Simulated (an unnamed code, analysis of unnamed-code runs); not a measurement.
# V_O (F centre) in Li2O (Fm-3m): configuration coordinates and capture (+1/0), part 2 of 2

How strongly does a change of charge at V_O (F centre) couple to the lattice of Li2O (Fm-3m)? We take a cell of 108 host atoms with 1 O taken out, with the states relaxed beforehand.

unnamed code; plane-wave PAW DFT, LDA; two charge states of a defect supercell on the line between their minima, with what follows for optical transitions and capture.

So far. Step 3 (Single points along the line): On a common scale the upper curve is charge +1 with an electron at the conduction bottom, so its minimum is set 2.45 eV (gap less level) over that of charge 0. Step 4 (The curves put together): ΔQ = 0.885 amu½ Å, ΔR = 0.323 Å, so the mode's mass is 7.5 amu.

### 6. Orbitals for the electron–phonon coupling

Level of this step: plane-wave DFT on norm-conserving files, LDA; tight single point of a defect supercell with an export of orbitals (unnamed code).

The coupling needs overlaps of orbitals at neighbouring structures, which the program takes from norm-conserving runs with a tight threshold. They are made at the minimum of charge 0, the less charged state, and at four steps along the line, two short and two twice as long. The cutoff is set under the files' recommended 1143 eV to save time; its effect on the coupling is not tested here.

The input cc1.nc0/input.yaml has the atoms of cc1.q0.l0/input.yaml; these sections differ:

```yaml
crystal:
  symmetry: { detect: false }
basis:
  xc_grid: 2
  ecutwfc: 820
hamiltonian:
  xc: lda
  pseudopotentials: { kind: nc }
scf:
  occupations: { method: fermi_dirac, width: 0.01 }
  max_iter: 120
  lower_state_search: "off"
  n_extra_bands: 74
  convergence: { dr2_threshold: "1.0e-12 eV" }
output:
  orbitals: { bands: [v30, c30], seedname: "../cc1.nc0" }
  eigenstates: { localisation: true }
checkpoint:
  write: "../cc1.nc0.run"
  compress: false
  write_wavefunctions: true
  write_every: 100000
```

Left out against it: crystal.host.

Started as:

```
$ dft run input.yaml --threads 4 --pin off --max-ram 7536MiB --backend cpu --events-out ev --progress --plain --runs-dir out
```

Numbers of over 12 decimals in the logs are rounded to 6 here.

Output:

```text
[...]
Warning: basis.ecutwfc = 820 eV is below the records' recommended 1142.878222 eV, and the density's cutoff is lower with it unless basis.ecutrho_ratio is high enough to keep the records' density cutoff: compare with a run at a higher cutoff
[...]
Crystal: 107 atoms, lattice volume = 816.799 Å³
Basis set: ecut = 820 eV, 43545 PW (Γ), exchange–correlation on 180×180×240 points (8 copies of the dense FFT grid, shifted against one another)
Bands: 287, of which v1, the nominal top of the filled ones, is band 213 counted from 1 (212 counted from 0)
Symmetry: 1 space group operations
k-points: 1
[...]
SCF iter   1: F=—  HF=-29794.291500 eV  |F-HF|=—  |Δ(HF+E_count)|=         —  Δρ=5.81e-2  dr2=1.71e1  ethr=3.10e-3  ⟨swp⟩=6.0  Hψ=1248  notcnv=0  defer=32
[...]
SCF iter  15: F=-29787.972234 eV  HF=-29787.972234 eV  |F-HF|=3.64e-12  |Δ(HF+E_count)|=  1.09e-11  Δρ=3.62e-9  dr2=5.10e-14  ethr=1.00e-12  ⟨swp⟩=3.0  Hψ=521  notcnv=0
Converged-ψ floor refinement (derivative, response, wavefunction or occupation consumer): ⟨swp⟩=13.0  Hψ=1081  notcnv=0
SCF 1 converged in 15 iterations: F = -29787.972234 eV  dr2 = 5.10e-14
SCF converged after 15 iterations
Free energy (F): -29787.972234 eV
[...]
Internal energy: -29787.972234 eV  (E = F + TS)
E sigma→0 (E₀):  -29787.972234 eV
Fermi energy:    7.178137 eV
[...]
--- Band table (eV) ---
[...]
```

Run time: 11 s. Hardware: 4 threads of Intel Xeon 6975P-C (Granite Rapids), shared host; peak memory 1.8 GiB.

Levels next to the filling edge (bands from 0):

```tsv
spin	band	energy (eV)	occupation	spread over (atoms)
both	207	2.623	2.00	24.1
both	208	2.623	2.00	24.2
both	209	2.862	2.00	41.2
both	210	2.862	2.00	41.1
both	211	2.864	2.00	42.1
both	212	5.771	2.00	11.9
both	213	8.585	0.00	66.3
both	214	8.733	0.00	87.3
both	215	8.788	0.00	97.7
both	216	8.894	0.00	74.4
both	217	8.924	0.00	86.8
```

The displaced runs:

```tsv
Q (amu½ Å)	outcome	energy less the first (meV)	time
-0.2702	converged	46.79	12 s
-0.1351	converged	12.03	12 s
0.1351	converged	10.39	12 s
0.2702	converged	42.90	12 s
```

### 7. The coupling

The slope of the matrix element between the defect level and the band-edge states, along the line, is the coupling that drives capture.

File cc1.yaml:

```yaml
reference: cc1.nc0.orbitals
displaced: [cc1.nc1.orbitals, cc1.nc2.orbitals, cc1.nc3.orbitals, cc1.nc4.orbitals]
states: [v8, c8]
```

Started as:

```
$ dft overlap-orbitals cc1.yaml
```

Output:

```text
5 exports of 60 bands, 1 k-points, 1 spin channels
  cc1.nc1.orbitals: displacement 0.0987 Å, of one atom 0.0300 Å at most, of the centre of mass 0.0000 Å (removed); Q -0.27023 amu^1/2 Å
[...]
electron–phonon couplings W at the reference, in eV/(amu^1/2 Å), by a polynomial of degree 3 in Q (geometries fitted: 4); the fit error is an estimate, the difference from a quadratic fit; collinearity error 3.0e-8
k-point 0 (0.0000, 0.0000, 0.0000)
  state  energy (eV)  occupation  completeness       dE/dQ
  v8          2.5948      2.0000      0.999492    -0.03274
  v7          2.6002      2.0000      0.999448    -0.03514
  v6          2.6233      2.0000      0.999166    -0.04974
  v5          2.6235      2.0000      0.999033    -0.05039
  v4          2.8624      2.0000      0.999766    -0.09090
  v3          2.8625      2.0000      0.999713    -0.09122
  v2          2.8644      2.0000      0.999334    -0.07196
  v1          5.7710      2.0000      0.999072     0.98440
  c1          8.5853      0.0000      0.999610     0.28209
  c2          8.7329      0.0000      0.999680     0.10998
  c3          8.7876      0.0000      0.999791    -0.04749
  c4          8.8938      0.0000      0.999727     0.11762
  c5          8.9239      0.0000      0.999326     0.02164
  c6          9.0163      0.0000      0.999718     0.17709
  c7          9.0349      0.0000      0.998756     0.01878
  c8          9.1008      0.0000      0.999350     0.20796
  pair         difference (eV)         |W| |W corrected|   fit error   |W| (eV per Å of the norm)  derivative coupling of corrected W (1/(amu^1/2 Å))
  c4 c6                 0.1225    0.252292      0.252266    0.000294                     0.690971             2.059651
[...]
v8 v4                 0.2676    0.083921      0.083918    0.000058                     0.229840             0.313592
[...]
v4 c6                 6.1539    0.038910      0.043154    0.000053                     0.106566             0.007013
[...]
largest fit error between levels: 0.000498 eV/(amu^1/2 Å)
written to cc1.orbital_overlaps
```

Elapsed: 0.21 s, on 4 threads.

W = d⟨defect|H|band⟩/dQ in eV amu⁻½ Å⁻¹, root mean square over the states named: the first spread-out states under and over the defect level, with partners within 0.06 eV, five at most; they need not be the host's band edges:

```tsv
carrier	spin	defect level	edge states	|W|	|W| with the projectors' correction	fit error	slope of the defect level (same unit)
hole	both	v1	v2 v3 v4	9.0e-5	9.0e-5	1.3e-7	0.984
electron	both	v1	c1	5.1e-5	4.3e-5	3.3e-7	0.984
```

### 8. Masses of the carriers

A charged centre draws or repels the carrier, by a factor that depends on its mass.

File masses/input.yaml:

```yaml
crystal:
  lattice:
    - [0.0, 2.2469539386, 2.2469539386]
    - [2.2469539386, 0.0, 2.2469539386]
    - [2.2469539386, 2.2469539386, 0.0]
  atoms:
    - { symbol: Li, position: [0.75, 0.75, 0.75] }
    - { symbol: Li, position: [0.25, 0.25, 0.25] }
    - { symbol: O, position: [0.0, 0.0, 0.0] }
basis:
  ecutwfc: 420
  xc_grid: 2
hamiltonian:
  xc: lda
kpoints:
  mp_grid: { grid: [11, 11, 11] }
scf:
  occupations: { method: fixed }
  n_extra_bands: 6
  self_checks: high
output:
  eigenstates:
    kpoints:
      - [0.0, 0.0, 0.0]
      - [0.0, 0.01072841, 0.01072841]
      - [0.0, -0.01072841, -0.01072841]
      - [0.01072841, 0.0, 0.01072841]
      - [-0.01072841, 0.0, -0.01072841]
      - [0.01072841, 0.01072841, 0.0]
      - [-0.01072841, -0.01072841, 0.0]
      - [0.0, 0.5, 0.5]
      - [0.0, 0.51072841, 0.51072841]
      - [0.0, 0.48927159, 0.48927159]
      - [0.01072841, 0.5, 0.51072841]
      - [-0.01072841, 0.5, 0.48927159]
      - [0.01072841, 0.51072841, 0.5]
      - [-0.01072841, 0.48927159, 0.5]
checkpoint:
  read: "../edges.run"
```

Started as:

```
$ dft run input.yaml --threads 4 --pin off --max-ram 7536MiB --backend cpu --events-out ev --progress --plain --runs-dir out
```

Output:

```text
[...]
Crystal: 3 atoms, lattice volume = 22.689 Å³
Basis set: ecut = 420 eV, 459 PW (Γ), exchange–correlation on 48×48×48 points (8 copies of the dense FFT grid, shifted against one another)
Bands: 12, of which v1, the nominal top of the filled ones, is band 6 counted from 1 (5 counted from 0)
Symmetry: 48 space group operations
[...]
k-points: 56 of 1331
[...]
SCF converged after 2 iterations
Free energy (F): -961.920966 eV
[...]
Internal energy: -961.920966 eV  (E = F + TS)
E sigma→0 (E₀):  -961.920966 eV
Fermi energy:    3.143898 eV
[...]
--- Band table (eV; the first three rows and the last of 56) ---
  k-point 0: bands = [... 2 lower, -12.0921, 3.1439, 3.1439, 3.1439, 9.0215, 15.2082, 15.2082, 15.2082, ... 2 higher]
  k-point 1: bands = [... 2 lower, -12.0770, 2.8409, 3.0992, 3.0992, 9.2355, 15.2695, 15.3443, 15.3443, ... 2 higher]
  [... further k-points left out ...]
```

The job ended after 0.24 s (4 threads; peak memory 0.3 GiB; 0.53 s of CPU time).

Second differences of the edge levels at 0.03 Å⁻¹, averaged as inverse masses over directions and degenerate bands, give 0.49 mₑ for electrons and 1.33 mₑ for holes (no spin–orbit coupling). They enter the Sommerfeld factor and the thermal velocity alone.

### 9. Capture of an electron, charge +1 to 0

The curves, the energy released (gap less level) and the coupling give the rate of capture by emission of many phonons. The lines are broadened by 0.8 of the final state's quantum from a parabola through all points (the command fits its own curves, starred points included); the degeneracy counts equivalent final structures from the two point groups; the ions beyond the cell enter as one more mode, at the host's longitudinal optical energy from its linear-response run.

File cc1.electron.yaml:

```yaml
curves:
  runs:
    initial: [cc1.qp1_M1.lm0.5.run, cc1.qp1_M1.lm0.25.run, cc1.qp1_M1.l0.run, cc1.qp1_M1.l0.25.run, cc1.qp1_M1.l0.5.run, cc1.qp1_M1.l0.75.run, cc1.qp1_M1.l1.run, cc1.qp1_M1.l1.25.run, cc1.qp1_M1.l1.5.run]
    final: [cc1.q0.lm0.5.run, cc1.q0.lm0.25.run, cc1.q0.l0.run, cc1.q0.l0.25.run, cc1.q0.l0.5.run, cc1.q0.l0.75.run, cc1.q0.l1.run, cc1.q0.l1.25.run, cc1.q0.l1.5.run]
    polar_host:
      electronic_epsilon: 2.93
      static_epsilon: 6.74
      phonon_energy: "92.4 meV"
energy_released: "2.451 eV"
coupling: 4.27e-05
coupling_at: final
degeneracy: 1
carrier:
  effective_mass: 0.494
  charge_ratio: -1
  epsilon: 6.74
temperatures: [100, 150, 200, 300, 600, 700]
broadening: "55.9 meV"
```

Started as:

```
$ dft capture-carriers cc1.electron.yaml
```

Output:

```text
initial          Q = 0.8864 u^1/2 Å, phonon energy 0.07159 eV, fitted to 0.00199 eV r.m.s.
final            Q = -0.0009 u^1/2 Å, phonon energy 0.06957 eV, fitted to 0.00337 eV r.m.s.
crossing         Q = 2.9732 u^1/2 Å, 2.6700 eV over the initial minimum, past the computed points
off the line     0.0000 u^1/2 Å at the most
beyond the cell  phonon energy 0.09240 eV, Huang–Rhys factor 4.5710, in the rates and not in the crossing
volume           816.80 Å^3
   T (K)   rate (1/s)   Sommerfeld   C (cm^3/s)     σ (cm^2)
   100.0     3.3454e2     2.9377e1   8.0274e-18   8.3672e-25
   150.0     3.4315e2     2.3987e1   6.7231e-18   5.7217e-25
   200.0     3.7576e2     2.0773e1   6.3757e-18   4.6991e-25
   300.0     5.6922e2     1.6962e1   7.8861e-18   4.7458e-25
   600.0     4.1759e3     1.1998e1   4.0924e-17   1.7414e-24
   700.0     7.9138e3     1.1111e1   7.1818e-17   2.8294e-24
note: cc1.qp1_M1.l1.run: stability_check_not_made
```

It took 0.33 s on 4 threads.

With curves fitted to degree 4 the command refused:

```text
Error: invalid value for `curves`: the initial curve: the fitted polynomial of degree 4 falls without bound. Take an even degree from 2, another one if this is even, or add points further out
```

### 10. Capture of a hole, charge 0 to +1

The curves, the energy released (the level) and the coupling give the rate of capture by emission of many phonons. The lines are broadened by 0.8 of the final state's quantum from a parabola through all points (the command fits its own curves, starred points included); the degeneracy counts equivalent final structures from the two point groups; the ions beyond the cell enter as one more mode, at the host's longitudinal optical energy from its linear-response run.

File cc1.hole.yaml:

```yaml
curves:
  runs:
    initial: [cc1.q0.lm0.5.run, cc1.q0.lm0.25.run, cc1.q0.l0.run, cc1.q0.l0.25.run, cc1.q0.l0.5.run, cc1.q0.l0.75.run, cc1.q0.l1.run, cc1.q0.l1.25.run, cc1.q0.l1.5.run]
    final: [cc1.qp1_M1.lm0.5.run, cc1.qp1_M1.lm0.25.run, cc1.qp1_M1.l0.run, cc1.qp1_M1.l0.25.run, cc1.qp1_M1.l0.5.run, cc1.qp1_M1.l0.75.run, cc1.qp1_M1.l1.run, cc1.qp1_M1.l1.25.run, cc1.qp1_M1.l1.5.run]
    polar_host:
      electronic_epsilon: 2.93
      static_epsilon: 6.74
      phonon_energy: "92.4 meV"
energy_released: "2.506 eV"
coupling: 8.98e-05
coupling_at: initial
degeneracy: 1
carrier:
  effective_mass: 1.329
  charge_ratio: 0
  epsilon: 6.74
temperatures: [100, 150, 200, 300, 500, 700]
broadening: "57.3 meV"
```

Started as:

```
$ dft capture-carriers cc1.hole.yaml
```

Output:

```text
initial          Q = 0.8855 u^1/2 Å, phonon energy 0.06957 eV, fitted to 0.00337 eV r.m.s.
[...]
off the line     0.0000 u^1/2 Å at the most
[...]
volume           816.80 Å^3
   T (K)   rate (1/s)   Sommerfeld   C (cm^3/s)     σ (cm^2)
   100.0     4.1398e2     1.0000e0   3.3814e-19   5.7809e-26
   150.0     4.2882e2     1.0000e0   3.5026e-19   4.8894e-26
   200.0     4.8137e2     1.0000e0   3.9318e-19   4.7532e-26
   300.0     7.8563e2     1.0000e0   6.4170e-19   6.3340e-26
   500.0     3.3192e3     1.0000e0   2.7111e-18   2.0729e-25
   700.0     1.3253e4     1.0000e0   1.0825e-17   6.9947e-25
note: cc1.qp1_M1.l1.run: stability_check_not_made
```

The job ended after 0.32 s (4 threads).

With curves fitted to degree 4 the command refused:

```text
Error: invalid value for `curves`: the initial curve: the fitted polynomial of degree 4 falls without bound. Take an even degree from 2, another one if this is even, or add points further out
```

### 11. Summary of results

- level (plus 1/0) above the valence top: 2.51 eV
- ΔQ: 0.88 amu½ Å
- relaxation energy of charge plus 1: 0.48 eV
- relaxation energy of charge 0: 0.46 eV
- effective phonon of charge 0: 70 meV
- Huang–Rhys factor of charge 0: 6.6
- vertical level, plus 1 to 0: 3.38 eV above the valence top
- vertical level, 0 to plus 1: 1.62 eV above the valence top
- coupling to the filled band states v2 v3 v4: 9.0e-5 eV amu⁻½ Å⁻¹
- coupling to the empty band states c1: 4.3e-5 eV amu⁻½ Å⁻¹

**Reading.** A change of charge +1/0 moves the atoms by ΔQ = 0.88 amu½ Å and the cell's lattice takes up 0.48 eV (charge +1) and 0.46 eV (charge 0). From the lower to the upper state's minimum the largest moves are 0.09 to 0.10 Å, by 8 Li atoms, 2.0 Å from the defect's centre. From the cell's curves alone, an electron falling from the conduction bottom emits at 1.99 eV, and lifting it back takes 2.93 eV. For +1 to 0, the corrected one-particle levels (2.34 and 4.49 eV) miss the vertical level from total energies (3.38 eV) by up to 1.12 eV; LDA's curvature in the occupation and the error of the finite-size corrections both go into that miss. For 0 to +1, the corrected one-particle levels (2.85 and 0.50 eV) miss the vertical level from total energies (1.62 eV) by up to 1.23 eV; LDA's curvature in the occupation and the error of the finite-size corrections both go into that miss. With the corrections the emission is 1.58 eV, not 1.99: the difference comes from what the ions beyond the cell would take up later and the corrections and alignments at the two structures. Along this line the defect level barely couples to the empty band states taken, so the printed electron coefficient (7.9e-18 cm³/s at 300 K) isn't taken as a result: other states of the band, or modes off this line, can couple more. Along this line the defect level barely couples to the filled band states taken, so the printed hole coefficient (6.4e-19 cm³/s at 300 K) isn't taken as a result: other states of the band, or modes off this line, can couple more. The band states that the cell holds at the zone centre lie 0.76 eV farther apart than the gap, either because an edge doesn't fold onto this point or because the defect and the small cell push them apart; a coupling or rate may be that of a state off the edge. One coordinate stands for all modes. Where the curves cross high up or not at all, a rate falls steeply with the energy released, so the functional's gap error can move it by orders of magnitude. Ions beyond the cell can't answer the change of charge, so relaxation energies and S on the line, which come from uncorrected cell energies, are too small in ionic hosts, in small cells by a factor that can pass two. The runs told in this session's steps took 3.2 min of wall time together, on 4 threads. Keep in mind: sampling at the zone centre alone can move energies of charged and open-shell states by tenths of an eV or more in cells of this size; LDA makes the gap too small and tends to spread out bound carriers.

[Logs are printed without paths, hosts, clocks, repeated set-up lines and the standing remarks that a program may print on its own settings, such as how far it seeks lower states.]

[Hosts, paths, dates, database ids (printed as entryN), source tags and the programs' standing remarks are cut or masked in the printed files.]

[For some hosts the program warned that the k-mesh of the response run may be too coarse for force constants and the static dielectric constant; such warnings are not shown here.]
